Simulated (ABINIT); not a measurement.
## MgO (P6_3mc): G0W0 with ABINIT, start to end

How does a plane-wave GW calculation on MgO (P6_3mc) run from the first input to the gap?

Method: PBEsol and many-body steps on it, plane waves, in ABINIT 10.8.3.

## Step 1: The starting structure

Symmetry: P6_3mc, No. 186, hexagonal system. Conventional cell: a = 3.308 Å, b = 3.308 Å, c = 4.983 Å, α = 90.00°, β = 90.00°, γ = 120.00°. Mg has 4 O at 1.97 to 1.99 Å nearest. Nearest to O lie 4 Mg at 1.97 to 1.99 Å. Farther neighbours and most contacts between anions are not listed.

The cell and positions are those that the Materials Project relaxed with its own functionals (PBE, PBE+U or r2SCAN), kept fixed. This is not the form that MgO usually takes at ambient conditions.

## Step 2: Ground state

This step: ABINIT 10.8.3; DFT, PBEsol, plane waves, norm-conserving pseudopotentials.

The ground-state density comes first.

The input, run.abi:

```
acell 3*1.0 Angstrom
rprim 
  3.307786986490 0.000000000027 0.000000000000
  -1.653893493269 2.864627560595 0.000000000000
  0.000000000000 0.000000000000 4.982881670000
ntypat 2
znucl 12 8
natom 4
typat 1 1 2 2
xred 
  0.333333333333 0.666666666667 0.002159740000
  0.666666666667 0.333333333333 0.502159740000
  0.333333333333 0.666666666667 0.402440260000
  0.666666666667 0.333333333333 0.902440260000
pp_dirpath "pseudos"
pseudos "Mg.upf, O.upf"
ecut 38
ngkpt 6 6 4
nshiftk 1
shiftk 0 0 0
kptopt 1
chksymbreak 0
nband 22
occopt 1
tolvrs 1e-10
nstep 60
prtwf 0
optforces 0
optstress 0
indata_prefix "in"
outdata_prefix "out"
tmpdata_prefix "tmp"
```

On the command line:

```sh
> OMP_NUM_THREADS=1 mpirun -n 4 abinit run.abi > log
```

Numbers of over 12 decimals in the logs are rounded to 6 here.

The program printed:

```text
.Version 10.8.3 of ABINIT. v10.8.2 released Aug 2026.

 Symmetries : space group P6_3 m c (#186); Bravais hP (primitive hexag.)
================================================================================
 Values of the parameters that define the memory need of the present run
     intxc =       0    ionmov =       0      iscf =       7    lmnmax =       5
     lnmax =       5     mgfft =      54  mpssoang =       3    mqgrid =    3001
     natom =       4  nloc_mem =       1    nspden =       1   nspinor =       1
    nsppol =       1      nsym =      12    n1xccc =    2501    ntypat =       2
    occopt =       1   xclevel =       2
-    mband =          22        mffmem =           1         mkmem =           6
       mpw =        3588          nfft =       69984          nkpt =          21
================================================================================
  Rough estimation (10% accuracy) of disk space for files :
================================================================================

--------------------------------------------------------------------------------
------------- Echo of variables that govern the present computation ------------
--------------------------------------------------------------------------------
 -outvars: echo values of preprocessed input variables --------
            acell      1.8897261259E+00  1.8897261259E+00  1.8897261259E+00 Bohr

      chksymbreak           0
             ecut      3.80000000E+01 Hartree
-          fftalg         312

              ixc     -116133
              kpt      0.00000000E+00  0.00000000E+00  0.00000000E+00
                       1.66666667E-01  0.00000000E+00  0.00000000E+00
                       3.33333333E-01  0.00000000E+00  0.00000000E+00
                       5.00000000E-01  0.00000000E+00  0.00000000E+00
                       1.66666667E-01  1.66666667E-01  0.00000000E+00
                       3.33333333E-01  1.66666667E-01  0.00000000E+00
                       3.33333333E-01  3.33333333E-01  0.00000000E+00
                       0.00000000E+00  0.00000000E+00  2.50000000E-01
                       1.66666667E-01  0.00000000E+00  2.50000000E-01
   [... 10 further rows ...]
                       3.33333333E-01  1.66666667E-01  5.00000000E-01
                       3.33333333E-01  3.33333333E-01  5.00000000E-01
         kptrlatt        6    0    0      0    6    0      0    0    4
          kptrlen      3.75048689E+01
P           mkmem           6
            natom           4
            nband          22
            ngfft          36      36      54
             nkpt          21
            nstep          60
             nsym          12
           ntypat           2
              occ      2.000000  2.000000  2.000000  2.000000  2.000000  2.000000
                       2.000000  2.000000  2.000000  2.000000  2.000000  2.000000
                       2.000000  2.000000  2.000000  2.000000  0.000000  0.000000
                       0.000000  0.000000  0.000000  0.000000
        optforces           0
        optstress           0
            prtwf           0
            rprim      3.3077869865E+00  2.7000000000E-11  0.0000000000E+00
[...]
spgroup         186

           tolvrs      1.00000000E-10

             xred      3.3333333333E-01  6.6666666667E-01  2.1597400000E-03
[...]
znucl       12.00000    8.00000

================================================================================

 chkinp: Checking input parameters for consistency.

================================================================================
== DATASET  1 ==================================================================
-   mpi_nproc: 4, omp_nthreads: 1 (-1 if OMP is not activated)

--- !DatasetInfo
iteration_state: {dtset: 1, }
dimensions: {natom: 4, nkpt: 21, mband: 22, nsppol: 1, nspinor: 1, nspden: 1, mpw: 3588, }
cutoff_energies: {ecut:  38.0, pawecutdg:  -1.0, }
electrons: {nelect:   3.20000000E+01, charge:   0.00000000E+00, occopt:   1.00000000E+00, tsmear:   1.00000000E-02, }

 Real(R)+Recip(G) space primitive vectors, cartesian coordinates (Bohr,Bohr^-1):
 R(1)=  6.2508115  0.0000000  0.0000000  G(1)=  0.1599792  0.0923641  0.0000000
 R(2)= -3.1254057  5.4133615  0.0000000  G(2)=  0.0000000  0.1847281  0.0000000
 R(3)=  0.0000000  0.0000000  9.4162817  G(3)=  0.0000000  0.0000000  0.1061990
 Unit cell volume ucvol=  3.1862722E+02 bohr^3
 Angles (23,13,12)=  9.00000000E+01  9.00000000E+01  1.20000000E+02 degrees

 getcut: wavevector=  0.0000  0.0000  0.0000  ngfft=  36  36  54
         ecut(hartree)=     38.000   => boxcut(ratio)=   2.06660

--- Pseudopotential description ------------------------------------------------
- Mg Generated using ONCVPSP code by D. R. Hamann
- 12.00000  10.00000  180301                  znucl, zion, pspdat
12 -116133 1 -1 1510                          pspcod,pspxc,lmax,lloc,mmax
     nproj     2     2     0
  pspatm : epsatm=    9.18226799
         --- l  ekb(1:nproj) -->
[...]
pspatm: atomic psp has been read  and splines computed

- O Generated using ONCVPSP code by D. R. Hamann
-  8.00000   6.00000  180301                  znucl, zion, pspdat
12 -116133 2 -1 936                           pspcod,pspxc,lmax,lloc,mmax
     nproj     2     2     1
  pspatm : epsatm=    6.22910120
         --- l  ekb(1:nproj) -->
[...]
2   -1.335834
 pspatm: atomic psp has been read  and splines computed

   9.86327628E+02                                ecore*ucvol(ha*bohr**3)
--------------------------------------------------------------------------------

_setup2: Arith. and geom. avg. npw (full set) are    3564.771    3564.762

================================================================================

--- !BeginCycle
iteration_state: {dtset: 1, }
solver: {iscf: 7, nstep: 60, nline: 4, wfoptalg: 0, }
tolerances: {tolvrs: 1.00E-10, }

     iter   Etot(hartree)      deltaE(h)  residm     vres2
 ETOT  1  -151.45904139449    -1.515E+02 1.411E-01 8.507E+02
 ETOT  2  -151.45097332825     8.068E-03 1.166E-02 1.006E+03
 ETOT  3  -151.80292105416    -3.519E-01 1.010E-02 1.220E+01
 ETOT  4  -151.80654026092    -3.619E-03 1.328E-03 2.756E-01
 ETOT  5  -151.80656176708    -2.151E-05 5.158E-04 4.804E-02
 ETOT  6  -151.80657137005    -9.603E-06 3.499E-04 2.353E-03
 ETOT  7  -151.80657181473    -4.447E-07 1.015E-04 2.929E-05
 ETOT  8  -151.80657182419    -9.458E-09 1.247E-04 2.368E-06
 ETOT  9  -151.80657182455    -3.637E-10 2.645E-05 1.115E-07
 ETOT 10  -151.80657182458    -3.124E-11 4.217E-05 5.525E-10
 ETOT 11  -151.80657182458     1.791E-12 1.070E-05 2.856E-11

 At SCF step   11       vres2   =  2.86E-11 < tolvrs=  1.00E-10 =>converged.

--- !ResultsGS
iteration_state: {dtset: 1, }
comment   : Summary of ground state results
lattice_vectors:
- [  6.2508115,   0.0000000,   0.0000000, ]
- [ -3.1254057,   5.4133615,   0.0000000, ]
- [  0.0000000,   0.0000000,   9.4162817, ]
lattice_lengths: [   6.25081,    6.25081,    9.41628, ]
lattice_angles: [ 90.000,  90.000, 120.000, ] # degrees, (23, 13, 12)
lattice_volume:   3.1862722E+02
convergence: {deltae:  1.791E-12, res2:  2.856E-11, residm:  1.070E-05, diffor:  0.000E+00, }
etotal    :  -1.51806572E+02
entropy   :   0.00000000E+00
fermie    :   8.30057598E-02
cartesian_stress_tensor: null
pressure_GPa: null
xred      :
- [  3.3333E-01,   6.6667E-01,   2.1597E-03, Mg]
- [  6.6667E-01,   3.3333E-01,   5.0216E-01, Mg]
- [  3.3333E-01,   6.6667E-01,   4.0244E-01,  O]
- [  6.6667E-01,   3.3333E-01,   9.0244E-01,  O]
cartesian_forces: null
force_length_stats: {min: null, max: null, mean: null, }

 Integrated electronic density in atomic spheres:
 ------------------------------------------------
 Atom  Sphere_radius  Integrated_density
[...]
4        2.00000          6.26762334
================================================================================

 ----iterations are completed or convergence reached----

 Mean square residual over all n,k,spin=   57.487E-09; max=  10.704E-06
 reduced coordinates (array xred) for    4 atoms
       0.333333333333      0.666666666667      0.002159740000
       0.666666666667      0.333333333333      0.502159740000
       0.333333333333      0.666666666667      0.402440260000
       0.666666666667      0.333333333333      0.902440260000
 rms dE/dt=  0.0000E+00; max dE/dt=  0.0000E+00; dE/dt below (all hartree)
    1       0.000000000000      0.000000000000      0.000000000000
    2       0.000000000000      0.000000000000      0.000000000000
    3       0.000000000000      0.000000000000      0.000000000000
    4       0.000000000000      0.000000000000      0.000000000000

 cartesian coordinates (angstrom) at end:
    1     -1.6e-11     1.909752     0.010762
    2      1.653893     0.954876     2.502203
    3     -1.6e-11     1.909752     2.005312
    4      1.653893     0.954876     4.496753
 length scales=  1.889726125908  1.889726125908  1.889726125908 bohr
              =  1.000000000000  1.000000000000  1.000000000000 angstroms
 prteigrs : about to open file out_EIG
 Fermi (or HOMO) energy (hartree) =   0.08301   Average Vxc (hartree)=  -0.37585
 Eigenvalues (hartree) for nkpt=  21  k points:
 kpt#   1, nband= 22, wtk=  0.00694, kpt=  0.0000  0.0000  0.0000 (reduced coord)
  -2.54541   -2.54524   -1.33386   -1.33203   -1.33169   -1.33169   -1.33135   -1.33135
  -0.51013   -0.47903   -0.03885    0.05403    0.05403    0.06667    0.06667    0.08301
   0.20666    0.39239    0.45845    0.59763    0.59763    0.66826
 prteigrs : prtvol=0 or 1, do not print more k-points.

--- !EnergyTerms
iteration_state     : {dtset: 1, }
comment             : Components of total free energy in Hartree
kinetic             :  9.03335428210276E+01
hartree             :  4.94807355857032E+01
xc                  : -2.40310660687747E+01
Ewald energy        : -8.35302083942087E+01
psp_core            :  3.09555355590905E+00
local_psp           : -1.45572690320168E+02
non_local_psp       : -4.15824390040710E+01
total_energy        : -1.51806571824582E+02
total_energy_eV     : -4.13086726059697E+03
band_energy         : -2.77737050377900E+01

== END DATASET(S) ==============================================================
================================================================================

 -outvars: echo values of variables after computation  --------
           etotal     -1.5180657182E+02
            nband          22
             nkpt          21
          spgroup         186
 [... the other variables as echoed above ...]

 Calculation completed.
```

Run time: 17 s. Hardware: 4 MPI ranks of Arm Neoverse V1, shared host; peak memory 0.31 GiB.

Numbers from this step:

```yaml
total_energy: -4130.8673 eV
gap: 3.365 eV
k_of_the_valence_top: 0, 0, 0
k_of_the_conduction_bottom: 0, 0, 0
least_direct_gap: 3.365 eV
```

The gap is direct, at Γ.

(Part 1 of 3 ends here.)

[Paths, hosts, dates, memory and timing lines, banners, echoed tables and standing remarks are left out of the program output.]

[Logs are printed without paths, hosts, clocks, repeated set-up lines and the standing remarks that a program may print on its own settings, such as how far it seeks lower states.]

[Runs of the session that timed out or met a known fault of the program may be left out.]

[Hosts, paths, dates, database ids (printed as entryN), source tags and the programs' standing remarks are cut or masked in the printed files.]

[G0W0 gaps are taken among the corrected bands and points alone; a level outside them can change the order at an edge.]

[Where the unnamed code stands beside ABINIT at settings called matched, ABINIT's density can come from a denser mesh and the files from another edition; pairs whose starting gaps differed by over 0.03 eV were left out, so agreement reads better than it is.]
